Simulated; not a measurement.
**MgH2O2 (model structure): what the settings do to the optical spectrum**

Settings are changed, step by step, from a base run on MgH2O2 (model structure). The structure is a model built here, which may or may not match a known phase.

Main program and level: unnamed code; DFT, PBE, plane-wave PAW, default files, scalar-relativistic, independent-particle optical response without local fields.

Most raw output is cut from this account.

## 1. Set-up

The cell holds 5 atoms: 1 Mg, 2 O and 2 H. Its edges and angles: a = 3.306 Å, b = 3.306 Å, c = 32.147 Å, α = 90.0°, β = 90.0°, γ = 60.4°. All Ni replaced by Mg in a single layer of NiH2O2. Vacuum lies along c. The height across the vacuum is the one that the program set for its solve, not the one typed.

## 2. Relaxation

Spectra hang on bond lengths, so the cell is first brought to its minimum.

This step: DFT, PBE, plane-wave PAW, default files, scalar-relativistic, relaxation.

The input, input.yaml:

```yaml
crystal:
  lattice:
    - [3.30638986, 0.0, 0.0]
    - [1.63339941, 2.87475569, 0.0]
    - [0.0, 0.0, 19.98172411]
  atoms:
    - { symbol: Mg, position: [0.33172704, 0.33172704, 0.5] }
    - { symbol: O, position: [0.66345408, 0.66345408, 0.44653011] }
    - { symbol: O, position: [0.0, 0.0, 0.55346989] }
    - { symbol: H, position: [0.66348674, 0.66348674, 0.39557213] }
    - { symbol: H, position: [0.99996735, 0.99996735, 0.60442787] }
  periodic: [true, true, false]
kpoints:
  mp_grid: { grid: [9, 9, 1] }
scf:
  occupations: { method: fermi_dirac, width: 0.05 }
hamiltonian:
  xc: pbe
  pseudopotentials: { kind: paw }
output:
  forces: true
  stress: true
relax:
  f_tol: 0.02
  max_steps: 50
  cell: {}
```

The run is started by

```console
> dft run input.yaml --threads 4 --pin off --max-ram 8192MiB --backend cpu --events-out ev --progress --plain --runs-dir out
```

Wall time 14 s (4 threads of Intel Xeon Platinum 8375C at 2.90GHz (Ice Lake), shared host); peak memory 0.66 GiB; 47 s of CPU time.

With the open boundary the program solves in a cell lengthened to 32.1 Å along the normal; volumes below are of that cell.

The steps of the relaxation:

```
step  energy less that of the first step (eV)  largest force component (eV/Å)  volume (Å³)
   1                                   0.0000                          2.2549       305.56
   2                                  -0.1917                          0.6699       300.24
   3                                  -0.2440                          0.3381       288.44
   4                                  -0.2526                          0.0278       284.03
   5                                  -0.2530                          0.0111       283.73
  6*                                  -0.2427                          0.0143       283.73
   7                                  -0.2438                          0.0005       282.59
  8*                                  -0.2431                          0.0004       282.59
```

Relaxation steps marked * repeat the geometry before them on a plane-wave basis chosen anew for their cell, so energy and pressure can jump there.

Forces are held to the 4 operations that the run works with; a distortion that breaks them can't arise in this run.

```
cell as run  before  after  change
      a (Å)   3.306  3.186  -3.6 %
      b (Å)   3.306  3.186  -3.6 %
      γ (°)   60.40  60.01  -0.6 %
```

The atoms that moved most (Å, along periodic axes as changes of fractional coordinates times the final cell, across vacuum about the mean position):

```
atom      dx      dy      dz  length
  H4   0.008   0.004   0.089   0.089
  H5  -0.008  -0.004  -0.089   0.089
  O2   0.008   0.004   0.034   0.035
  O3  -0.008  -0.004  -0.034   0.035
```

Final coordinates:

```cif
data_structure
_symmetry_space_group_name_H-M 'P 1'
_symmetry_Int_Tables_number 1
_cell_length_a 3.1859
_cell_length_b 3.1859
_cell_length_c 32.1466
_cell_angle_alpha 90.000
_cell_angle_beta 90.000
_cell_angle_gamma 60.006
_cell_volume 282.59
loop_
_atom_site_label
_atom_site_type_symbol
_atom_site_fract_x
_atom_site_fract_y
_atom_site_fract_z
_atom_site_occupancy
Mg1 Mg 0.33173 0.33173 0.31079 1
O2 O 0.66506 0.66506 0.27862 1
O3 O 0.99839 0.99839 0.34296 1
H4 H 0.66509 0.66509 0.24863 1
H5 H 0.99837 0.99837 0.37295 1
```

The relaxation ends with a largest force component of 3.5e-4 eV/Å.

## 3. Spectrum

The spectrum is a sum over vertical transitions between filled and empty bands at the fixed density, so many empty bands are needed.

This step: DFT, PBE, plane-wave PAW, default files, scalar-relativistic, independent-particle optical response without local fields.

The input, input.yaml:

```yaml
crystal:
  lattice:
    - [3.1858704094, 0.0108168484, 0.0]
    - [1.5832659986, 2.7646258422, 0.0]
    - [0.0, 0.0, 19.0]
  atoms:
    - { symbol: Mg, position: [0.331727042, 0.331727042, 0.5] }
    - { symbol: O, position: [0.665060967, 0.665060967, 0.4455672985] }
    - { symbol: O, position: [-0.001606883, -0.001606883, 0.5544327015] }
    - { symbol: H, position: [0.665089059, 0.665089059, 0.3948351458] }
    - { symbol: H, position: [0.998365025, 0.998365025, 0.6051648542] }
kpoints:
  mp_grid: { grid: [10, 10, 1] }
scf:
  occupations: { method: fixed }
hamiltonian:
  xc: pbe
  pseudopotentials: { kind: paw }
output:
  optics:
    e_range: [0, 10]
    de: 0.05
    sigma: 0.1
    nscf_kmesh: { grid: [15, 15, 1] }
    bands: { spectra_wanted_up_to: 10 }
```

The job ended after 20 s (4 threads; peak memory 0.91 GiB; 71 s of CPU time).

Read-outs, printed or worked out from the files:

- static polarisability along x: 0.6331 Å
- onset (0.5 % absorbance, or the direct gap if higher): 3.362 eV
- strongest absorbance peak: 8.614 eV
- peak absorbance: 2.881 %
- least direct gap on the mesh: 3.362 eV
- bands summed: 30
- spectra valid up to: 14.32 eV
- program's estimate of the k-sum error in Im epsilon: 0.15 %
- electrons in the f-sum: 5.826

The absorbance of the free sheet, E ∥ x or y has structure finer than the step of the table below, so its rows give means over 0.5 eV, whole bins alone (the curve runs from 0 to 10 eV). Peaks (eV: height): 3.50: 0.968, 6.45: 1.45, 8.60: 2.88.

Table of absorbance of the free sheet, E ∥ x or y by photon energy; means over each step:

photon energy (eV), absorbance of the free sheet, E ∥ x or y (%) and a bar:
```
      2.5       0.00 
      3.0       0.00 
      3.5       0.73 ########
      4.0       0.68 #######
      4.5       0.69 ########
      5.0       0.73 ########
      5.5       0.60 #######
      6.0       0.57 ######
      6.5       1.32 ###############
      7.0       1.26 ##############
      7.5       1.25 ##############
      8.0       1.07 ############
      8.5       2.20 ########################
      9.0       2.73 ##############################
      9.5       2.67 #############################
```

## 4. Line width, 0.2 eV

The broadening is typed; it stands in for lifetimes and for the finite mesh, and it sets peak heights.

Changes to input.yaml since step 3:

```diff
@@ -22,3 +22,3 @@
     de: 0.05
-    sigma: 0.1
+    sigma: 0.2
     nscf_kmesh: { grid: [15, 15, 1] }
```

Wall time 14 s (4 threads); peak memory 0.89 GiB; 51 s of CPU time.

Numbers from this step:

```
static polarisability along x                         : 0.6338 Å
onset (0.5 % absorbance, or the direct gap if higher) : 3.363 eV
bands summed                                          : 31
spectra valid up to                                   : 14.06 eV
program's estimate of the k-sum error in Im epsilon   : 0.07 %
electrons in the f-sum                                : 6.010
```

The absorbance of the free sheet has structure finer than the step of the table below, so its rows give means over 0.5 eV, whole bins alone (the curve runs from 0 to 10 eV). Peaks (eV: height): base run 3.50: 0.968, 6.45: 1.45, 8.60: 2.88; line width, 0.2 eV 6.60: 1.38.

The runs together. The absorbance of the free sheet by photon energy; means over each step:

```
photon energy (eV)  base run (%)  line width, 0.2 eV (%)
               2.5             0                       0
               3.0       0.00428                  0.0351
               3.5         0.728                   0.682
               4.0         0.676                   0.693
               4.5         0.691                   0.692
               5.0         0.733                   0.723
               5.5         0.601                   0.605
               6.0         0.569                   0.615
               6.5          1.32                    1.27
               7.0          1.26                    1.26
               7.5          1.25                    1.24
               8.0          1.07                    1.10
               8.5          2.20                    2.16
               9.0          2.73                    2.73
               9.5          2.67                    2.65
```

The static polarisability hardly moves (0.6331 to 0.6338 Å), the least direct gap stays at 3.36 eV and the onset stays at 3.36 eV, in 71 % of the base run's time.

## 5. Biaxial strain, x +4.0 %, y +4.0 %

How does the response follow a deformation of the cell?

Changes to input.yaml since step 4:

```diff
@@ -2,4 +2,4 @@
   lattice:
-    - [3.1858704094, 0.0108168484, 0.0]
-    - [1.5832659986, 2.7646258422, 0.0]
+    - [3.3133052258, 0.0112495223, 0.0]
+    - [1.6465966386, 2.8752108759, 0.0]
     - [0.0, 0.0, 19.0]
@@ -12,3 +12,3 @@
 kpoints:
-  mp_grid: { grid: [10, 10, 1] }
+  mp_grid: { grid: [9, 9, 1] }
 scf:
@@ -22,3 +22,3 @@
     de: 0.05
-    sigma: 0.2
+    sigma: 0.1
     nscf_kmesh: { grid: [15, 15, 1] }
```

Wall time 14 s (4 threads); peak memory 0.94 GiB.

Read-outs, printed or worked out from the files:

| Property | Result |
| --- | --- |
| static polarisability along x | 0.6361 Å |
| onset (0.5 % absorbance, or the direct gap if higher) | 3.492 eV |
| least direct gap on the mesh | 3.492 eV |
| bands summed | 30 |
| spectra valid up to | 13.80 eV |
| program's estimate of the k-sum error in Im epsilon | 0.16 % |
| electrons in the f-sum | 5.654 |

The atoms keep their fractional positions in the strained cell; they aren't relaxed.

The runs together. Absorbance of the free sheet against photon energy; read off at these points:

```
photon energy (eV)  base run (%)  biaxial strain, x +4.0 %, y +4.0 % (%)
             3.000             0                                       0
             3.250        0.0597                                  3.8e-4
             3.500         0.968                                   0.686
             3.750         0.800                                    1.07
             4.000         0.667                                   0.883
             4.250         0.610                                   0.765
             4.500         0.717                                   0.848
             4.750         0.716                                   0.851
             5.000         0.746                                   0.934
             5.250         0.660                                   0.892
             5.500         0.598                                   0.796
             5.750         0.557                                   0.728
             6.000         0.534                                   0.689
             6.250         0.808                                   0.747
             6.450          1.45                                    1.74
             6.500          1.45                                    1.80
             6.750          1.33                                    1.69
             7.000          1.25                                    1.60
             7.250          1.21                                    1.58
             7.500          1.22                                    1.75
             7.750          1.34                                    1.40
             8.000          1.02                                    1.22
             8.250         0.948                                    1.35
             8.500          2.63                                    3.22
             8.600          2.88                                    3.28
             8.750          2.84                                    3.25
             9.000          2.75                                    3.04
             9.250          2.60                                    3.15
             9.500          2.69                                    2.99
             9.750          2.55                                    2.74
            10.000          2.73                                    3.66
```

The static polarisability goes from 0.633 to 0.636 Å, the least direct gap goes from 3.36 to 3.49 eV and the onset goes from 3.36 to 3.49 eV, in 72 % of the base run's time.

## 6. Another setting tried

In this try the input is made faulty on purpose, to show what that does.

input.yaml, the sections that differ from step 5:

```yaml
crystal:
  lattice:
    - [3.1858704094, 0.0108168484, 0.0]
    - [1.5832659986, 2.7646258422, 0.0]
    - [0.0, 0.0, 19.0]
  atoms:
    - { symbol: Mg, position: [0.331727042, 0.331727042, 0.5] }
    - { symbol: O, position: [0.665060967, 0.665060967, 0.4455672985] }
    - { symbol: O, position: [-0.001606883, -0.001606883, 0.5544327015] }
    - { symbol: H, position: [0.665089059, 0.665089059, 0.3948351458] }
    - { symbol: H, position: [0.998365025, 0.998365025, 0.6051648542] }
kpoints:
  mp_grid: { grid: [10, 10, 1] }
scf:
  occupations: { method: fixed }
  max_iter: 3
  convergence: { accept_max_iter: true }
# hamiltonian, output: as in step 5
```

Run time: 16 s. Hardware: 4 threads; peak memory 0.92 GiB.

The fault put into the input: a ground state stopped after two or three iterations (scf.convergence = {"accept_max_iter": true}).

The cure is to go back to the base run's input.

## 7. Sum at the mesh points, 13×13×1

How good is the plain sum over mesh points?

Changes to input.yaml since step 6:

```diff
@@ -15,4 +15,2 @@
   occupations: { method: fixed }
-  max_iter: 3
-  convergence: { accept_max_iter: true }
 hamiltonian:
@@ -25,3 +23,4 @@
     sigma: 0.1
-    nscf_kmesh: { grid: [15, 15, 1] }
+    nscf_kmesh: { grid: [13, 13, 1] }
+    kdotp_interpolation: "off"
     bands: { spectra_wanted_up_to: 10 }
```

The job ended after 7.4 s (4 threads; peak memory 0.64 GiB).

Numbers from this step:

| Property | Result |
| --- | --- |
| static polarisability along x | 0.6334 Å |
| least direct gap on the mesh | 3.362 eV |
| spectra valid up to | 14.43 eV |
| electrons in the f-sum | 5.822 |

The sum runs over mesh points 0.18 Å⁻¹ apart with no interpolation, so peaks are partly noise of the mesh and static values carry its error.

(Part 1 of 2 ends here.)

[Logs are printed without paths, hosts, clocks, repeated set-up lines and the standing remarks that a program may print on its own settings, such as how far it seeks lower states.]

[Hosts, paths, dates, database ids (printed as entryN), source tags and the programs' standing remarks are cut or masked in the printed files.]
